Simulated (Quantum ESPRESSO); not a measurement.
# Grüneisen parameters and expansion of ZrO2 (P2_1/c), part 4 of 8

Wanted: mode Grüneisen parameters of ZrO2 and a free-energy fit over volumes.

Quantum ESPRESSO 7.5; DFT PBE, scalar-relativistic, plane waves, GBRV ultrasoft pseudopotentials.

So far. Step 3 (Finding the static equilibrium): After the last step pw.x solved the final cell once more on a basis chosen for it, which moves the energy without moving the atoms. Step 4 (Self-consistent run): On a basis chosen for the relaxed cell the pressure is -0.027 GPa, small enough for phonons.

**6. A displaced supercell, k-mesh 4×4×3**

One atom (for the harmonic constants) or a pair of atoms (for the cubic ones) is moved by a few hundredths of an ångström; the forces on all atoms give a column of force constants. The threshold is tight because the forces are small.

disp-00001.in reads:

```
 &control
    calculation='scf',
    prefix='x',
    outdir='./tmp',
    pseudo_dir='./pseudo',
    tprnfor=.true.,
    disk_io='none',
 /
 &system
    ibrav=0,
    nat=12,
    ntyp=2,
    ecutwfc=45.0,
    ecutrho=270.0,
    occupations='fixed',
    nbnd=50,
 /
 &electrons
    conv_thr=1.0d-11,
    mixing_beta=0.7,
    electron_maxstep=100,
 /
ATOMIC_SPECIES
 Zr     91.2240  Zr.upf
 O      15.9990  O.upf
CELL_PARAMETERS angstrom
     5.190044961    0.000000000   -0.024644727
     0.000000000    5.242380458    0.000000000
    -0.879717547    0.000000000    5.306450379
ATOMIC_POSITIONS crystal
 Zr     0.279640834   0.043803683   0.210007814
 Zr     0.724212654   0.543803683   0.289992186
 Zr     0.724212654   0.956196317   0.789992186
 Zr     0.275787346   0.456196317   0.710007814
 O      0.450940177   0.756746122   0.475512277
 O      0.549059823   0.256746121   0.024487723
 O      0.549059823   0.243253878   0.524487723
 O      0.450940177   0.743253878   0.975512277
 O      0.064997232   0.326353417   0.349979966
 O      0.935002768   0.826353417   0.150020034
 O      0.935002768   0.673646583   0.650020034
 O      0.064997232   0.173646583   0.849979966
K_POINTS automatic
 4 4 3 0 0 0
```

On the command line:

```bash
OMP_NUM_THREADS=1 mpirun -n 2 pw.x -nk 2 -in disp-00001.in > disp-00001.out
```

Log:

```text
[banner, memory and clock lines left out]
Program PWSCF v.7.5

     G-vector sticks info

     bravais-lattice index     =            0
     lattice parameter (alat)  =       9.8079  a.u.
     unit-cell volume          =     973.5502 (a.u.)^3
     number of atoms/cell      =           12
     number of atomic types    =            2
     number of electrons       =        96.00
     number of Kohn-Sham states=           50
     kinetic-energy cutoff     =      45.0000  Ry
     charge density cutoff     =     270.0000  Ry
     scf convergence threshold =      1.0E-11
     mixing beta               =       0.7000
     number of iterations used =            8  plain     mixing
     Exchange-correlation= SLA  PW   PBE  PBE
                           (   1   4   3   4   0   0   0)

     celldm(1)=   9.807874  celldm(2)=   0.000000  celldm(3)=   0.000000
     celldm(4)=   0.000000  celldm(5)=   0.000000  celldm(6)=   0.000000

     crystal axes: (cart. coord. in units of alat)
               a(1) = (   0.999989   0.000000  -0.004748 )
               a(2) = (   0.000000   1.010072   0.000000 )
               a(3) = (  -0.169499   0.000000   1.022417 )

     reciprocal axes: (cart. coord. in units 2 pi/alat)
               b(1) = (  1.000799 -0.000000  0.165915 )
               b(2) = ( -0.000000  0.990028 -0.000000 )
               b(3) = (  0.004648 -0.000000  0.978845 )

     PseudoPot. # 1 for Zr read from file:
     ./pseudo/Zr.upf
     Pseudo is Ultrasoft + core correction, Zval = 12.0
     Using radial grid of  887 points,  6 beta functions with:
                l(1) =   0
                l(2) =   0
                l(3) =   1
                l(4) =   1
                l(5) =   2
                l(6) =   2
     Q(r) pseudized with  6 coefficients,  rinner =    1.200   1.200   1.200
                                                       1.200   1.200

     PseudoPot. # 2 for O  read from file:
     ./pseudo/O.upf
     Pseudo is Ultrasoft + core correction, Zval =  6.0
     Using radial grid of  737 points,  5 beta functions with:
                l(1) =   0
                l(2) =   0
                l(3) =   1
                l(4) =   1
                l(5) =   2
     Q(r) pseudized with  8 coefficients,  rinner =    0.900   0.900   0.900
                                                       0.900   0.900

     atomic species   valence    mass     pseudopotential
     Zr               12.00    91.22400     Zr( 1.00)
     O                 6.00    15.99900     O ( 1.00)

     No symmetry found

   Cartesian axes

     site n.     atom                  positions (alat units)
         1        Zr     tau(   1) = (   0.2440416   0.0442449   0.2133877  )
         2        Zr     tau(   2) = (   0.6750511   0.5492811   0.2930541  )
         3        Zr     tau(   3) = (   0.5903016   0.9658275   0.8042626  )
         4        Zr     tau(   4) = (   0.1554386   0.4607913   0.7246146  )
         5        O      tau(   5) = (   0.3703362   0.7643684   0.4840306  )
         6        O      tau(   6) = (   0.5449030   0.2593322   0.0224295  )
         7        O      tau(   7) = (   0.4601535   0.2457040   0.5336380  )
         8        O      tau(   8) = (   0.2855867   0.7507403   0.9952392  )
         9        O      tau(   9) = (   0.0056752   0.3296406   0.3575169  )
        10        O      tau(  10) = (   0.9095640   0.8346768   0.1489433  )
        11        O      tau(  11) = (   0.8248145   0.6804318   0.6601518  )
        12        O      tau(  12) = (  -0.0790743   0.1753956   0.8687254  )

     number of k points=    26
                       cart. coord. in units 2pi/alat
        k(    1) = (   0.0000000   0.0000000   0.0000000), wk =   0.0416667
        k(    2) = (   0.0015493   0.0000000   0.3262817), wk =   0.0833333
        k(    3) = (   0.0000000   0.2475070   0.0000000), wk =   0.0833333
        k(    4) = (   0.0015493   0.2475070   0.3262817), wk =   0.0833333
        k(    5) = (   0.0000000  -0.4950140   0.0000000), wk =   0.0416667
        k(    6) = (   0.0015493  -0.4950140   0.3262817), wk =   0.0833333
        k(    7) = (   0.2501998   0.0000000   0.0414788), wk =   0.0833333
        k(    8) = (   0.2517491   0.0000000   0.3677605), wk =   0.0833333
        k(    9) = (   0.2486504   0.0000000  -0.2848029), wk =   0.0833333
        k(   10) = (   0.2501998   0.2475070   0.0414788), wk =   0.0833333
        k(   11) = (   0.2517491   0.2475070   0.3677605), wk =   0.0833333
        k(   12) = (   0.2486504   0.2475070  -0.2848029), wk =   0.0833333
        k(   13) = (   0.2501998  -0.4950140   0.0414788), wk =   0.0833333
        k(   14) = (   0.2517491  -0.4950140   0.3677605), wk =   0.0833333
        k(   15) = (   0.2486504  -0.4950140  -0.2848029), wk =   0.0833333
        k(   16) = (  -0.5003996   0.0000000  -0.0829576), wk =   0.0416667
        k(   17) = (  -0.4988502   0.0000000   0.2433241), wk =   0.0833333
        k(   18) = (  -0.5003996   0.2475070  -0.0829576), wk =   0.0833333
        k(   19) = (  -0.4988502   0.2475070   0.2433241), wk =   0.0833333
        k(   20) = (  -0.5003996  -0.4950140  -0.0829576), wk =   0.0416667
        k(   21) = (  -0.4988502  -0.4950140   0.2433241), wk =   0.0833333
        k(   22) = (  -0.0015493   0.2475070  -0.3262817), wk =   0.0833333
        k(   23) = (  -0.2501998   0.2475070  -0.0414788), wk =   0.0833333
        k(   24) = (  -0.2517491   0.2475070  -0.3677605), wk =   0.0833333
        k(   25) = (  -0.2486504   0.2475070   0.2848029), wk =   0.0833333
        k(   26) = (   0.4988502   0.2475070  -0.2433241), wk =   0.0833333

     Dense  grid:    72995 G-vectors     FFT dimensions: (  54,  54,  54)

     Smooth grid:    39737 G-vectors     FFT dimensions: (  45,  45,  45)

     Check: negative core charge=   -0.000003

     Initial potential from superposition of free atoms

     starting charge      95.9914, renormalised to      96.0000

     negative rho (up, down):  2.444E-01 0.000E+00
     Starting wfcs are   84 randomized atomic wfcs

     per-process dynamical memory:    98.4 Mb

     Self-consistent Calculation

     iteration #  1     ecut=    45.00 Ry     beta= 0.70
     Davidson diagonalization with overlap
     ethr =  1.00E-02,  avg # of iterations =  2.0

     negative rho (up, down):  2.560E-01 0.000E+00

     total energy              =    -654.54732641 Ry
     estimated scf accuracy    <       4.57895377 Ry

     iteration #  2     ecut=    45.00 Ry     beta= 0.70
     Davidson diagonalization with overlap
     ethr =  4.77E-03,  avg # of iterations =  5.1

     negative rho (up, down):  2.543E-01 0.000E+00

[...]
total energy              =    -656.87259734 Ry
     estimated scf accuracy    <          9.6E-09 Ry

     iteration # 14     ecut=    45.00 Ry     beta= 0.70
     Davidson diagonalization with overlap
     ethr =  1.00E-11,  avg # of iterations =  3.0

     negative rho (up, down):  2.623E-01 0.000E+00

     total energy              =    -656.87259734 Ry
     estimated scf accuracy    <          4.7E-09 Ry

     iteration # 15     ecut=    45.00 Ry     beta= 0.70
     Davidson diagonalization with overlap
     ethr =  4.86E-12,  avg # of iterations =  2.0

     negative rho (up, down):  2.623E-01 0.000E+00

     total energy              =    -656.87259734 Ry
     estimated scf accuracy    <          1.4E-09 Ry

     iteration # 16     ecut=    45.00 Ry     beta= 0.70
     Davidson diagonalization with overlap
     ethr =  1.42E-12,  avg # of iterations =  3.3

     negative rho (up, down):  2.623E-01 0.000E+00

     total energy              =    -656.87259734 Ry
     estimated scf accuracy    <          1.3E-10 Ry

     iteration # 17     ecut=    45.00 Ry     beta= 0.70
     Davidson diagonalization with overlap
     ethr =  1.31E-13,  avg # of iterations =  3.9

     negative rho (up, down):  2.623E-01 0.000E+00

     total energy              =    -656.87259734 Ry
     estimated scf accuracy    <          2.0E-10 Ry

     iteration # 18     ecut=    45.00 Ry     beta= 0.70
     Davidson diagonalization with overlap
     ethr =  1.31E-13,  avg # of iterations =  2.2

     negative rho (up, down):  2.623E-01 0.000E+00

     total energy              =    -656.87259734 Ry
     estimated scf accuracy    <          2.2E-11 Ry

     iteration # 19     ecut=    45.00 Ry     beta= 0.70
     Davidson diagonalization with overlap
     ethr =  1.00E-13,  avg # of iterations =  2.0

     negative rho (up, down):  2.623E-01 0.000E+00

     End of self-consistent calculation

          k = 0.0000 0.0000 0.0000 (  4983 PWs)   bands (ev):

   -37.4056 -37.3505 -37.3446 -37.3369 -15.9759 -15.9277 -15.9182 -15.6223
   -15.5266 -15.4811 -15.4257 -15.3950 -15.3606 -15.3415 -15.2921 -15.2202
    -7.2514  -6.2698  -6.1187  -6.0740  -5.5293  -5.4663  -5.2903  -5.1835
     5.3095   5.3373   5.7754   5.8947   5.9111   6.2680   7.0311   7.2338
     7.5224   7.6516   7.7749   7.7832   8.3557   8.4635   8.4856   8.5117
     8.6521   9.0874   9.1075   9.4154   9.6574   9.6771  10.0339  10.2553
    14.2690  14.5012

          k = 0.0015 0.0000 0.3263 (  4971 PWs)   bands (ev):

   -37.3913 -37.3628 -37.3445 -37.3392 -15.8879 -15.8407 -15.7871 -15.7007
   -15.6605 -15.4826 -15.4163 -15.4085 -15.3748 -15.3427 -15.3229 -15.3102
    -6.8677  -6.1783  -6.1702  -6.0771  -5.6156  -5.5313  -5.4606  -5.3009
     5.5831   5.8171   5.9320   6.1180   6.5190   6.6642   6.7394   6.9644
     7.0266   7.6129   7.7017   7.8120   7.9247   8.1309   8.3293   8.4708
     8.8109   8.8646   9.0275   9.2775   9.5854   9.6694   9.7140   9.8885
    14.3621  14.5443

          k = 0.0000 0.2475 0.0000 (  4975 PWs)   bands (ev):

   -37.3986 -37.3608 -37.3431 -37.3350 -15.9230 -15.8879 -15.8391 -15.6317
   -15.5660 -15.4975 -15.4760 -15.4327 -15.3628 -15.3606 -15.3165 -15.2303
    -7.0117  -6.2174  -6.0789  -6.0244  -5.6020  -5.5434  -5.4035  -5.3001
     5.5016   5.5204   5.8213   5.8825   6.2775   6.3763   6.9177   6.9310
[...]
14.6053  14.6584

          k = 0.0015 0.2475 0.3263 (  4970 PWs)   bands (ev):

[...]
14.4379  14.6023

          k = 0.0000-0.4950 0.0000 (  4970 PWs)   bands (ev):

[...]
14.6582  14.6801

          k = 0.0015-0.4950 0.3263 (  4986 PWs)   bands (ev):

[...]
14.5844  14.5968

          k = 0.2502 0.0000 0.0415 (  4963 PWs)   bands (ev):

[...]
14.1773  14.4611

          k = 0.2517 0.0000 0.3678 (  4971 PWs)   bands (ev):

[...]
14.0560  14.3023

          k = 0.2487 0.0000-0.2848 (  4970 PWs)   bands (ev):

[...]
14.3088  14.3240

          k = 0.2502 0.2475 0.0415 (  4967 PWs)   bands (ev):

[...]
14.2845  14.5242

          k = 0.2517 0.2475 0.3678 (  4977 PWs)   bands (ev):

[...]
14.0741  14.4753

          k = 0.2487 0.2475-0.2848 (  4959 PWs)   bands (ev):

[...]
14.3628  14.4047

          k = 0.2502-0.4950 0.0415 (  4954 PWs)   bands (ev):

[...]
14.4931  14.5090

          k = 0.2517-0.4950 0.3678 (  4956 PWs)   bands (ev):

[...]
14.3371  14.3569

          k = 0.2487-0.4950-0.2848 (  4950 PWs)   bands (ev):

[...]
k =-0.5004 0.0000-0.0830 (  4958 PWs)   bands (ev):

[...]
k =-0.4989 0.0000 0.2433 (  4962 PWs)   bands (ev):

[...]
k =-0.5004 0.2475-0.0830 (  4958 PWs)   bands (ev):

[...]
k =-0.4989 0.2475 0.2433 (  4968 PWs)   bands (ev):

[...]
14.0267  14.3172

          k =-0.5004-0.4950-0.0830 (  4956 PWs)   bands (ev):

[...]
14.4263  14.4488

          k =-0.4989-0.4950 0.2433 (  4932 PWs)   bands (ev):

[...]
14.2750  14.2906

          k =-0.0015 0.2475-0.3263 (  4970 PWs)   bands (ev):

[...]
14.4348  14.6016

          k =-0.2502 0.2475-0.0415 (  4967 PWs)   bands (ev):

[...]
14.2798  14.5314

          k =-0.2517 0.2475-0.3678 (  4977 PWs)   bands (ev):

[...]
14.0716  14.4857

          k =-0.2487 0.2475 0.2848 (  4959 PWs)   bands (ev):

[...]
7.0886   7.3948   7.6791   8.0034   8.1488   8.2983   8.3435   8.6158
     8.7075   8.9239   9.0055   9.1233   9.3365   9.3877   9.7285   9.8387
    14.3701  14.4060

          k = 0.4989 0.2475-0.2433 (  4968 PWs)   bands (ev):

   -37.3761 -37.3656 -37.3530 -37.3428 -15.9088 -15.8554 -15.8446 -15.7700
   -15.5668 -15.5026 -15.4491 -15.3952 -15.3607 -15.3315 -15.2960 -15.2663
    -6.5918  -6.3186  -6.2156  -6.1657  -5.5685  -5.5207  -5.4339  -5.3572
     5.8743   6.0241   6.0472   6.2520   6.3549   6.4970   6.7822   6.8977
     7.1770   7.4667   7.7436   7.8983   8.1217   8.1654   8.4282   8.6333
     8.6664   8.8202   8.8818   9.1262   9.2432   9.4517   9.5715   9.8539
    14.0200  14.3238

     highest occupied, lowest unoccupied level (ev):    10.2553   13.8589

!    total energy              =    -656.87259734 Ry
     estimated scf accuracy    <          2.2E-12 Ry

     The total energy is the sum of the following terms:
     one-electron contribution =    -139.81326190 Ry
     hartree contribution      =     125.41052796 Ry
     xc contribution           =    -130.14209391 Ry
     ewald contribution        =    -512.32776950 Ry

     convergence has been achieved in  19 iterations

     negative rho (up, down):  2.623E-01 0.000E+00

     Forces acting on atoms (cartesian axes, Ry/au):

     atom    1 type  1   force =    -0.01394247   -0.00011578   -0.00004611
     atom    2 type  1   force =     0.00628459    0.00131840    0.00041402
     atom    3 type  1   force =     0.00490496   -0.00112382    0.00205160
     atom    4 type  1   force =    -0.00414448   -0.00117517   -0.00214347
     atom    5 type  2   force =     0.00056569    0.00012465    0.00034294
     atom    6 type  2   force =     0.00123387    0.00041273   -0.00076207
     atom    7 type  2   force =     0.00059001    0.00000900   -0.00035741
     atom    8 type  2   force =    -0.00021556    0.00050182    0.00030914
     atom    9 type  2   force =     0.00235789   -0.00170822   -0.00053134
     atom   10 type  2   force =     0.00142849    0.00130386    0.00014896
     atom   11 type  2   force =    -0.00038871    0.00003208    0.00014264
     atom   12 type  2   force =     0.00132570    0.00042045    0.00043111

     Total force =     0.017519     Total SCF correction =     0.000002
     Message from routine punch:
     Nothing written, as per user request (disk_io='none')
```

The job ended after 2.7 min (2 MPI ranks of Arm Neoverse V1, shared host; 5.4 min of CPU time).

Numbers from this step:

```yaml
gap_on_the_k_mesh: 3.604 eV
```

Force by atom:

```
atom  x (eV/Å)  y (eV/Å)  z (eV/Å)   size
 Zr1    -0.358    -0.003    -0.001  0.358
 Zr2     0.162     0.034     0.011  0.165
 Zr3     0.126    -0.029     0.053  0.140
 Zr4    -0.107    -0.030    -0.055  0.124
  O5     0.015     0.003     0.009  0.017
  O6     0.032     0.011    -0.020  0.039
  O7     0.015     0.000    -0.009  0.018
  O8    -0.006     0.013     0.008  0.016
  O9     0.061    -0.044    -0.014  0.076
 O10     0.037     0.034     0.004  0.050
 O11    -0.010     0.001     0.004  0.011
 O12     0.034     0.011     0.011  0.037
```

At this level the gap is 3.60 eV on the k-mesh of the self-consistent run, which can miss the band edges.

**7. A displaced supercell, k-mesh 4×4×3 (run 2)**

One atom (for the harmonic constants) or a pair of atoms (for the cubic ones) is moved by a few hundredths of an ångström; the forces on all atoms give a column of force constants. The threshold is tight because the forces are small.

disp-00002.in, as its differences from disp-00001.in of step 6:

```diff
@@ -30,3 +30,3 @@
 ATOMIC_POSITIONS crystal
- Zr     0.279640834   0.043803683   0.210007814
+ Zr     0.271933859   0.043803683   0.210007814
  Zr     0.724212654   0.543803683   0.289992186
```

On the command line:

```bash
OMP_NUM_THREADS=1 mpirun -n 2 pw.x -nk 2 -in disp-00002.in > disp-00002.out
```

Log:

```text
[banner, memory and clock lines left out]
Program PWSCF v.7.5

     G-vector sticks info

     bravais-lattice index     =            0
     lattice parameter (alat)  =       9.8079  a.u.
     unit-cell volume          =     973.5502 (a.u.)^3
     number of atoms/cell      =           12
     number of atomic types    =            2
     number of electrons       =        96.00
     number of Kohn-Sham states=           50
     kinetic-energy cutoff     =      45.0000  Ry
[...]
atom    1 type  1   force =     0.01414483    0.00004041    0.00015465
     atom    2 type  1   force =    -0.00630625   -0.00135549   -0.00040406
     atom    3 type  1   force =    -0.00491375    0.00112603   -0.00218735
[...]
atom   11 type  2   force =     0.00041593   -0.00005010   -0.00013565
     atom   12 type  2   force =    -0.00135639   -0.00044710   -0.00044855

     Total force =     0.017800     Total SCF correction =     0.000006
     Message from routine punch:
     Nothing written, as per user request (disk_io='none')
[key lines of the parts left out:]
!    total energy              =    -656.87259551 Ry
convergence has been achieved in  20 iterations
```

Run time: 2.8 min. Hardware: 2 MPI ranks; 5.6 min of CPU time.

(Part 4 of 8 ends here.)

[Logs are printed without paths, hosts, clocks, repeated set-up lines and the standing remarks that a program may print on its own settings, such as how far it seeks lower states.]

[Hosts, paths, dates, database ids (printed as entryN), source tags and the programs' standing remarks are cut or masked in the printed files.]

[A step with changed settings may run another functional than the one named; its input shows which.]

[Of the runs on displaced cells, only some may be shown.]
